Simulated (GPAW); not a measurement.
# Y L₃ ELNES/XANES of Y on a Zr site in ZrB2 from DFT

What would an atomic-resolution core-loss or X-ray measurement see at and around this defect? System: Y on a Zr site in ZrB2.

Calculated with GPAW 26.7.0; X-ray absorption from dipole matrix elements to empty bands, plane-wave PAW PBE.

This is a report of a sequence of runs, with most program output left out.

### 1. Set-up

The cell holds 24 atoms: 1 Y, 7 Zr and 16 B. Cell: a = 6.340 Å, b = 6.340 Å, c = 7.066 Å, α = 90.0°, β = 90.0°, γ = 120.0°. It derives from ZrB2. Y on a Zr site, neutral, in a 24-site supercell of ZrB2.

Coordinates:

```cif
data_structure
_symmetry_space_group_name_H-M 'P 1'
_symmetry_Int_Tables_number 1
_cell_length_a 6.3400
_cell_length_b 6.3400
_cell_length_c 7.0660
_cell_angle_alpha 90.000
_cell_angle_beta 90.000
_cell_angle_gamma 120.000
_cell_volume 245.97
loop_
_atom_site_label
_atom_site_type_symbol
_atom_site_fract_x
_atom_site_fract_y
_atom_site_fract_z
_atom_site_occupancy
Y1 Y 0.00000 0.00000 0.00000 1
Zr2 Zr 0.00000 0.00000 0.50000 1
Zr3 Zr 0.00000 0.50000 0.00000 1
Zr4 Zr 0.50000 0.00000 0.00000 1
Zr5 Zr 0.00000 0.50000 0.50000 1
Zr6 Zr 0.50000 0.00000 0.50000 1
Zr7 Zr 0.50000 0.50000 0.00000 1
Zr8 Zr 0.50000 0.50000 0.50000 1
B9 B 0.33333 0.16667 0.25000 1
B10 B 0.33333 0.16667 0.75000 1
B11 B 0.33333 0.66667 0.25000 1
B12 B 0.83333 0.16667 0.25000 1
B13 B 0.33333 0.66667 0.75000 1
B14 B 0.83333 0.16667 0.75000 1
B15 B 0.83333 0.66667 0.25000 1
B16 B 0.83333 0.66667 0.75000 1
B17 B 0.16667 0.33333 0.25000 1
B18 B 0.16667 0.33333 0.75000 1
B19 B 0.16667 0.83333 0.25000 1
B20 B 0.66667 0.33333 0.25000 1
B21 B 0.16667 0.83333 0.75000 1
B22 B 0.66667 0.33333 0.75000 1
B23 B 0.66667 0.83333 0.25000 1
B24 B 0.66667 0.83333 0.75000 1
```

### 2. Relaxation

The cell was built by hand, so its atoms are relaxed first: near-edge features follow bond lengths closely.

Input file relax.py:

```python
import numpy as np
from ase import Atoms
from ase.parallel import parprint, paropen
from gpaw import GPAW, PW, FermiDirac, Mixer, MixerDif, setup_paths
from ase.optimize import BFGS

atoms = Atoms('YZr7B16',
    cell=[[6.34, 0, 0],
     [-3.17, 5.49060106, 0],
     [0, 0, 7.066]],
    scaled_positions=[[0, 0, 0],
     [0, 0, 0.5],
     [0, 0.5, 0],
     [0.5, 0, 0],
     [0, 0.5, 0.5],
     [0.5, 0, 0.5],
     [0.5, 0.5, 0],
     [0.5, 0.5, 0.5],
     [0.3333333, 0.1666667, 0.25],
     [0.3333333, 0.1666667, 0.75],
     [0.3333333, 0.6666667, 0.25],
     [0.8333333, 0.1666667, 0.25],
     [0.3333333, 0.6666667, 0.75],
     [0.8333333, 0.1666667, 0.75],
     [0.8333333, 0.6666667, 0.25],
     [0.8333333, 0.6666667, 0.75],
     [0.1666667, 0.3333333, 0.25],
     [0.1666667, 0.3333333, 0.75],
     [0.1666667, 0.8333333, 0.25],
     [0.6666667, 0.3333333, 0.25],
     [0.1666667, 0.8333333, 0.75],
     [0.6666667, 0.3333333, 0.75],
     [0.6666667, 0.8333333, 0.25],
     [0.6666667, 0.8333333, 0.75]],
    magmoms=[0.5, 0.0, 0.0, 0.0, 0.0, 0.0, 0.0, 0.0, 0.0, 0.0, 0.0, 0.0, 0.0, 0.0, 0.0, 0.0, 0.0, 0.0, 0.0, 0.0, 0.0, 0.0, 0.0, 0.0],
    pbc=True)
atoms.calc = GPAW(legacy_gpaw=True, mode=PW(400), xc='PBE', setups={},
    kpts={'size': (3, 3, 2), 'gamma': True}, occupations=FermiDirac(0.08),
    charge=0, mixer=MixerDif(0.05, 8, 50), maxiter=150,
    convergence={'density': 0.0001}, txt='relax.txt')
steps = []
opt = BFGS(atoms, logfile='-')
opt.attach(lambda: steps.append([atoms.get_potential_energy(), float(np.linalg.norm(atoms.get_forces(), axis=1).max())]))
done = opt.run(fmax=0.06, steps=35)
out = dict(done=bool(done), steps=steps, frac=atoms.get_scaled_positions().tolist())
import json
with paropen('out.json', 'w') as f:
    json.dump(out, f)
```

Command:

```bash
OMP_NUM_THREADS=1 mpirun -n 4 gpaw python relax.py
```

Elapsed: 5.7 min, on 4 MPI ranks of Arm Neoverse V1, shared host; peak memory 0.52 GiB.

In 4 steps the energy fell by 59 meV (energies extrapolated to zero smearing) and the largest force to 0.019 eV/Å. Atom 16 (B; the text counts from 1, the script from 0) is among those that moved most, by 0.03 Å.

### 3. Ground state of the crystal

A plain self-consistent run shows whether there is a gap and which moments survive; both decide the set-up of the core-hole run.

Input file scf.py:

```python
import numpy as np
from ase import Atoms
from ase.parallel import parprint, paropen
from gpaw import GPAW, PW, FermiDirac, Mixer, MixerDif, setup_paths
from gpaw.test import gen
setup_paths.insert(0, '.')
gen('Y', name='nch2p', xcname='PBE', corehole=(2, 1, 0), write_xml=True)
from gpaw.mpi import world
world.barrier()

atoms = Atoms('YZr7B16',
    cell=[[6.34, 0, 0],
     [-3.17, 5.49060106, 0],
     [0, 0, 7.066]],
    scaled_positions=[[0, 0, 0],
     [0, 0, 0.5],
     [0, 0.5, 0],
     [0.5, 0, 0],
     [0, 0.5, 0.5],
     [0.5, 0, 0.5],
     [0.5, 0.5, 0],
     [0.5, 0.5, 0.5],
     [0.3357879, 0.1678939, 0.2535435],
     [0.3357879, 0.1678939, 0.7464565],
     [0.3333333, 0.6666667, 0.2517342],
     [0.832106, 0.167894, 0.2535435],
     [0.3333333, 0.6666667, 0.7482658],
     [0.832106, 0.167894, 0.7464565],
     [0.8321061, 0.6642121, 0.2535435],
     [0.8321061, 0.6642121, 0.7464565],
     [0.1678939, 0.3357879, 0.2535435],
     [0.1678939, 0.3357879, 0.7464565],
     [0.167894, 0.832106, 0.2535435],
     [0.6666667, 0.3333333, 0.2517342],
     [0.167894, 0.832106, 0.7464565],
     [0.6666667, 0.3333333, 0.7482658],
     [0.6642121, 0.8321061, 0.2535435],
     [0.6642121, 0.8321061, 0.7464565]],
    magmoms=[0.5, 0.0, 0.0, 0.0, 0.0, 0.0, 0.0, 0.0, 0.0, 0.0, 0.0, 0.0, 0.0, 0.0, 0.0, 0.0, 0.0, 0.0, 0.0, 0.0, 0.0, 0.0, 0.0, 0.0],
    pbc=True)
atoms.calc = calc = GPAW(legacy_gpaw=True, mode=PW(400), xc='PBE', setups={0: 'nch2p'},
    kpts={'size': (3, 3, 2), 'gamma': True}, occupations=FermiDirac(0.05),
    charge=0, mixer=MixerDif(0.05, 8, 50), maxiter=150,
    convergence={'density': 0.0001}, txt='scf.txt')
energy = atoms.get_potential_energy() + calc.get_reference_energy()
ef = calc.get_fermi_level()
out = dict(energy=energy, fermi=ef, forces=atoms.get_forces().tolist(), magmoms=atoms.get_magnetic_moments().tolist())
parprint(f'all-electron energy {energy:.4f} eV, Fermi level {ef:.4f} eV')
ev = np.array([[calc.get_eigenvalues(k, s) for k in range(len(calc.get_ibz_k_points()))] for s in range(calc.get_number_of_spins())])
out['homo'], out['lumo'], out['counts'] = ev[ev < ef].max(), ev[ev > ef].min(), sorted(set((ev < ef).sum((0, 2)).tolist()))
out['filled'] = (ev[:, 0] < ef).sum(1).tolist()
import json
with paropen('out.json', 'w') as f:
    json.dump(out, f)
```

Command:

```bash
OMP_NUM_THREADS=1 mpirun -n 4 gpaw python scf.py
```

The job ended after 2 min (4 MPI ranks; peak memory 0.49 GiB; 7.8 min of CPU time).

The mesh shows no gap, so the system is treated as a metal and the core electron is put at the Fermi level (neutral cell).

### 4. Reference energy of the cell

The photon energy needs a difference of total energies, so the cell and mesh of the coming hole run are first run without a hole.

scf.py: that of step 3 with these lines changed.

```diff
@@ -41,3 +41,3 @@
 atoms.calc = calc = GPAW(legacy_gpaw=True, mode=PW(400), xc='PBE', setups={0: 'nch2p'},
-    kpts={'size': (3, 3, 2), 'gamma': True}, occupations=FermiDirac(0.05),
+    kpts={'size': (4, 4, 3), 'gamma': True}, occupations=FermiDirac(0.1),
     charge=0, mixer=MixerDif(0.05, 8, 50), maxiter=150,
```

It took 3.4 min on 4 MPI ranks; peak memory 0.52 GiB; 14 min of CPU time.

Reference energy: -788244.547 eV with the cores included.

### 5. Spectrum with XCH, Y atom 1

The holes are 6.3 Å apart. In GPAW the data set carries the hole's charge, so charge=0 means a charged cell and charge=-1 a neutral one. The excited electron is kept in the cell, where it fills the lowest empty states and screens the hole. After the field has converged, empty bands are computed with the density fixed and the dipole matrix elements are summed.

The absorber has 12 B at 2.57 Å (12-fold; the defect atom itself).

Input file xas.py:

```python
import numpy as np
from ase import Atoms
from ase.parallel import parprint, paropen
from gpaw import GPAW, PW, FermiDirac, Mixer, MixerDif, setup_paths
from gpaw.test import gen
setup_paths.insert(0, '.')
gen('Y', name='fch2p', xcname='PBE', corehole=(2, 1, 1), write_xml=True)
from gpaw.mpi import world
world.barrier()

atoms = Atoms('YZr7B16',
    cell=[[6.34, 0, 0],
     [-3.17, 5.49060106, 0],
     [0, 0, 7.066]],
    scaled_positions=[[0, 0, 0],
     [0, 0, 0.5],
     [0, 0.5, 0],
     [0.5, 0, 0],
     [0, 0.5, 0.5],
     [0.5, 0, 0.5],
     [0.5, 0.5, 0],
     [0.5, 0.5, 0.5],
     [0.3357879, 0.1678939, 0.2535435],
     [0.3357879, 0.1678939, 0.7464565],
     [0.3333333, 0.6666667, 0.2517342],
     [0.832106, 0.167894, 0.2535435],
     [0.3333333, 0.6666667, 0.7482658],
     [0.832106, 0.167894, 0.7464565],
     [0.8321061, 0.6642121, 0.2535435],
     [0.8321061, 0.6642121, 0.7464565],
     [0.1678939, 0.3357879, 0.2535435],
     [0.1678939, 0.3357879, 0.7464565],
     [0.167894, 0.832106, 0.2535435],
     [0.6666667, 0.3333333, 0.2517342],
     [0.167894, 0.832106, 0.7464565],
     [0.6666667, 0.3333333, 0.7482658],
     [0.6642121, 0.8321061, 0.2535435],
     [0.6642121, 0.8321061, 0.7464565]],
    magmoms=[0.5, 0.0, 0.0, 0.0, 0.0, 0.0, 0.0, 0.0, 0.0, 0.0, 0.0, 0.0, 0.0, 0.0, 0.0, 0.0, 0.0, 0.0, 0.0, 0.0, 0.0, 0.0, 0.0, 0.0],
    pbc=True)
atoms.calc = calc = GPAW(legacy_gpaw=True, mode=PW(400), xc='PBE', setups={0: 'fch2p'},
    kpts={'size': (4, 4, 3), 'gamma': True}, occupations=FermiDirac(0.1),
    charge=-1, mixer=MixerDif(0.05, 8, 50), maxiter=150,
    convergence={'density': 0.0001}, txt='scf.txt')
energy = atoms.get_potential_energy() + calc.get_reference_energy()
ef = calc.get_fermi_level()
out = dict(energy=energy, fermi=ef, forces=atoms.get_forces().tolist(), magmoms=atoms.get_magnetic_moments().tolist())
parprint(f'all-electron energy {energy:.4f} eV, Fermi level {ef:.4f} eV')
ev = np.array([[calc.get_eigenvalues(k, s) for k in range(len(calc.get_ibz_k_points()))] for s in range(calc.get_number_of_spins())])
out['homo'], out['lumo'], out['counts'] = ev[ev < ef].max(), ev[ev > ef].min(), sorted(set((ev < ef).sum((0, 2)).tolist()))
out['filled'] = (ev[:, 0] < ef).sum(1).tolist()

from ase.units import Ha
from gpaw.xas import dipole_matrix_elements
nb = int(calc.get_number_of_electrons() / 2) + 156
top, nb = nb, nb + 8 + nb // 12
nscf = calc.fixed_density(kpts={'size': (5, 5, 4), 'gamma': True}, nbands=nb,
    convergence={'bands': top, 'eigenstates': 1e-5}, maxiter=60, txt='nscf.txt')
cell = atoms.cell.array
ops = [cell.T @ U.T @ np.linalg.inv(cell.T) for U in nscf.wfs.kd.symmetry.op_scc]
E = np.arange(-6, 28, 0.1)
fwhm = np.interp(E, [4, 25], [1.5, 3.5])
Y, X, zero, highest = 0, 0, 1e9, 1e9
for spin in range(nscf.get_number_of_spins()):
    wfs = nscf.wfs
    A = dipole_matrix_elements(wfs.setups[0])
    eps = np.zeros((wfs.kd.nibzkpts, nb))
    d = np.zeros((3, A.shape[1], wfs.kd.nibzkpts, nb), complex)
    for kpt in wfs.kpt_u:
        if kpt.s == spin and 0 in kpt.P_ani:
            eps[kpt.k] = kpt.eps_n * Ha
            d[:, :, kpt.k] = (kpt.weight * wfs.nspins / 2) ** 0.5 * np.inner(A, kpt.P_ani[0])
    world.sum(eps)
    world.sum(d)
    T = np.einsum('amkn,bmkn->abkn', d, d.conj()).real
    T = sum(np.einsum('ai,ijkn,bj->abkn', R, T, R) for R in ops) / len(ops)
    empty = eps > ef
    zero, highest = min(zero, eps[empty].min()), min(highest, eps[:, top - 1].min())
    lines = [(eps, T, empty)] if spin == 0 else lines + [(eps, T, empty)]
for eps, T, empty in lines:
    f = np.einsum('aakn->akn', T).reshape(3, -1)
    x = eps.ravel() - zero
    w = np.interp(x, E, fwhm) / 2.35482
    g = np.exp(-0.5 * ((E[:, None] - x) / w) ** 2) / (w * (2 * np.pi) ** 0.5)
    Y = Y + (f * empty.ravel()) @ g.T
    X = X + (f * ~empty.ravel()) @ g.T
out.update(E=E.round(2).tolist(), xas=Y.tolist(), xes=X.tolist(), zero=zero, valid=highest - zero, nk=len(eps), nb=nb)
for i in range(0, len(E), 10):
    parprint(f'{E[i]:7.2f}', *(f'{v:10.3e}' for v in Y[:, i]))
import json
with paropen('out.json', 'w') as f:
    json.dump(out, f)
```

Command:

```bash
OMP_NUM_THREADS=1 mpirun -n 4 gpaw python xas.py
```

Wall time 14 min (4 MPI ranks); peak memory 0.91 GiB; 54 min of CPU time.

The Y L₃ spectrum, Y atom 1, excited-electron core hole (neutral cell) (energy from the lowest empty level; intensity scaled to a mean of 1 over the first 20 eV):

```csv
E (eV),isotropic,ε ∥ x,ε ∥ z
-2.0,0.00,0.00,0.00
-1.5,0.00,0.00,0.00
-1.0,0.02,0.02,0.02
-0.5,0.09,0.09,0.09
0.0,0.26,0.26,0.28
0.5,0.55,0.54,0.59
1.0,0.89,0.86,0.93
1.5,1.19,1.16,1.25
2.0,1.46,1.41,1.55
2.5,1.72,1.67,1.82
3.0,2.04,2.00,2.12
3.5,2.43,2.42,2.45
4.0,2.71,2.75,2.61
4.5,2.66,2.74,2.49
5.0,2.36,2.41,2.25
5.5,2.03,1.99,2.10
6.0,1.81,1.70,2.01
6.5,1.63,1.55,1.80
7.0,1.43,1.42,1.47
7.5,1.24,1.28,1.16
8.0,1.08,1.14,0.95
8.5,0.94,0.99,0.84
9.0,0.83,0.85,0.80
9.5,0.78,0.77,0.82
10.0,0.78,0.74,0.86
10.5,0.77,0.72,0.87
11.0,0.72,0.68,0.82
11.5,0.64,0.61,0.71
12.0,0.55,0.53,0.58
12.5,0.47,0.48,0.46
13.0,0.41,0.44,0.36
13.5,0.37,0.41,0.30
14.0,0.35,0.38,0.27
14.5,0.33,0.37,0.26
15.0,0.33,0.36,0.27
15.5,0.34,0.37,0.28
16.0,0.36,0.39,0.31
16.5,0.39,0.41,0.34
17.0,0.42,0.44,0.39
17.5,0.45,0.46,0.43
18.0,0.47,0.47,0.46
18.5,0.48,0.48,0.48
19.0,0.48,0.48,0.48
19.5,0.48,0.48,0.47
20.0,0.47,0.49,0.45
20.5,0.47,0.48,0.44
21.0,0.47,0.48,0.43
21.5,0.46,0.48,0.43
22.0,0.47,0.48,0.44
22.5,0.48,0.49,0.45
23.0,0.49,0.50,0.46
23.5,0.50,0.52,0.46
24.0,0.51,0.54,0.46
24.5,0.52,0.55,0.46
25.0,0.53,0.57,0.46
25.5,0.54,0.58,0.47
26.0,0.56,0.60,0.49
26.5,0.58,0.61,0.53
```

Main maxima below 26 eV (height): 4.2 eV (2.73). At an L edge the dipole rule selects empty d (and weakly s) states on the absorber, and the strong line at the onset measures the empty part of its d band.

The energy difference (zero at 2091 eV) isn't read as a photon energy: for so heavy an absorber the terms left out (core spin–orbit splitting, the hole's spin, the functional's error) amount to tens of eV or more.

### 6. Cell without a hole, the energy reference

The absorbing element, whose data set is made anew, changes for the next run, so it gets a reference energy of its own.

scf.py: that of step 4 with these lines changed.

```diff
@@ -6,3 +6,3 @@
 setup_paths.insert(0, '.')
-gen('Y', name='nch2p', xcname='PBE', corehole=(2, 1, 0), write_xml=True)
+gen('B', name='nch1s', xcname='PBE', corehole=(1, 0, 0), write_xml=True)
 from gpaw.mpi import world
@@ -40,3 +40,3 @@
     pbc=True)
-atoms.calc = calc = GPAW(legacy_gpaw=True, mode=PW(400), xc='PBE', setups={0: 'nch2p'},
+atoms.calc = calc = GPAW(legacy_gpaw=True, mode=PW(400), xc='PBE', setups={11: 'nch1s'},
     kpts={'size': (4, 4, 3), 'gamma': True}, occupations=FermiDirac(0.1),
```

Command:

```bash
OMP_NUM_THREADS=1 mpirun -n 4 gpaw python scf.py
```

Elapsed: 4.2 min, on 4 MPI ranks; peak memory 0.53 GiB; 17 min of CPU time.

Reference energy: -788244.547 eV with the cores included.

### 7. Spectrum with XCH, B atom 12

The holes are 6.3 Å apart. The excited electron is kept in the cell, where it fills the lowest empty states and screens the hole. After the field has converged, empty bands are computed with the density fixed and the dipole matrix elements are summed.

The absorber has 1 B at 1.82 Å and 2 B at 1.84 Å (trigonal planar; 2.6 Å from the defect atom).

xas.py: that of step 5 with these lines changed.

```diff
@@ -6,3 +6,3 @@
 setup_paths.insert(0, '.')
-gen('Y', name='fch2p', xcname='PBE', corehole=(2, 1, 1), write_xml=True)
+gen('B', name='fch1s', xcname='PBE', corehole=(1, 0, 1), write_xml=True)
 from gpaw.mpi import world
@@ -40,3 +40,3 @@
     pbc=True)
-atoms.calc = calc = GPAW(legacy_gpaw=True, mode=PW(400), xc='PBE', setups={0: 'fch2p'},
+atoms.calc = calc = GPAW(legacy_gpaw=True, mode=PW(400), xc='PBE', setups={11: 'fch1s'},
     kpts={'size': (4, 4, 3), 'gamma': True}, occupations=FermiDirac(0.1),
@@ -61,3 +61,3 @@
 E = np.arange(-6, 28, 0.1)
-fwhm = np.interp(E, [4, 25], [1.5, 3.5])
+fwhm = np.interp(E, [4, 25], [0.9, 3.5])
 Y, X, zero, highest = 0, 0, 1e9, 1e9
@@ -65,3 +65,3 @@
     wfs = nscf.wfs
-    A = dipole_matrix_elements(wfs.setups[0])
+    A = dipole_matrix_elements(wfs.setups[11])
     eps = np.zeros((wfs.kd.nibzkpts, nb))
@@ -69,5 +69,5 @@
     for kpt in wfs.kpt_u:
-        if kpt.s == spin and 0 in kpt.P_ani:
+        if kpt.s == spin and 11 in kpt.P_ani:
             eps[kpt.k] = kpt.eps_n * Ha
-            d[:, :, kpt.k] = (kpt.weight * wfs.nspins / 2) ** 0.5 * np.inner(A, kpt.P_ani[0])
+            d[:, :, kpt.k] = (kpt.weight * wfs.nspins / 2) ** 0.5 * np.inner(A, kpt.P_ani[11])
     world.sum(eps)
```

Command:

```bash
OMP_NUM_THREADS=1 mpirun -n 4 gpaw python xas.py
```

Wall time 16 min (4 MPI ranks); peak memory 1 GiB.

The B K spectrum, B atom 12, excited-electron core hole (neutral cell) (energy from the lowest empty level; intensity scaled to a mean of 1 over the first 20 eV):

```csv
E (eV),isotropic,ε ∥ x,ε ∥ y,ε ∥ z
-2.0,0.00,0.00,0.00,0.00
-1.0,0.00,0.00,0.00,0.00
0.0,0.18,0.13,0.13,0.29
1.0,0.81,0.69,0.67,1.07
2.0,0.86,0.87,0.87,0.84
3.0,0.98,1.07,1.04,0.84
4.0,1.27,1.11,1.25,1.46
5.0,1.51,1.09,1.25,2.18
6.0,1.68,1.31,1.46,2.25
7.0,1.39,1.33,1.35,1.48
8.0,1.57,1.85,1.75,1.09
9.0,1.58,2.09,1.96,0.70
10.0,1.51,1.94,1.93,0.68
11.0,1.27,1.54,1.54,0.72
12.0,0.95,1.06,1.02,0.78
13.0,0.83,0.91,0.88,0.70
14.0,0.88,1.06,1.05,0.53
15.0,0.83,1.03,1.03,0.44
16.0,0.62,0.72,0.72,0.41
17.0,0.41,0.43,0.43,0.37
18.0,0.33,0.30,0.30,0.39
19.0,0.34,0.26,0.25,0.52
20.0,0.39,0.26,0.26,0.64
21.0,0.43,0.31,0.31,0.68
22.0,0.52,0.41,0.40,0.74
23.0,0.64,0.54,0.53,0.83
24.0,0.72,0.65,0.64,0.88
25.0,0.74,0.69,0.68,0.84
26.0,0.69,0.65,0.65,0.76
```

Main maxima below 24 eV (height): 1.7 eV (0.87), 3.9 eV (1.28), 5.6 eV (1.76), 8.4 eV (1.61) and 14.2 eV (0.88). A K edge sees empty p states on the absorber.

The total-energy difference is 187.40 eV. The functional leaves an error of a few eV in such absolute values.

[end of part 1 of 2]

[Logs are printed without paths, hosts, clocks, repeated set-up lines and the standing remarks that a program may print on its own settings, such as how far it seeks lower states.]

[Hosts, paths, dates, database ids (printed as entryN), source tags and the programs' standing remarks are cut or masked in the printed files.]

[Lists of maxima count a maximum above −3 eV only where it reaches 4 % of the highest in the window and stands out from its surroundings by 2 % of it (1.5 % where it reaches 55 %); shoulders and weaker maxima are passed over, and of the rest the first, up to two pre-edge ones and the few strongest are named.]
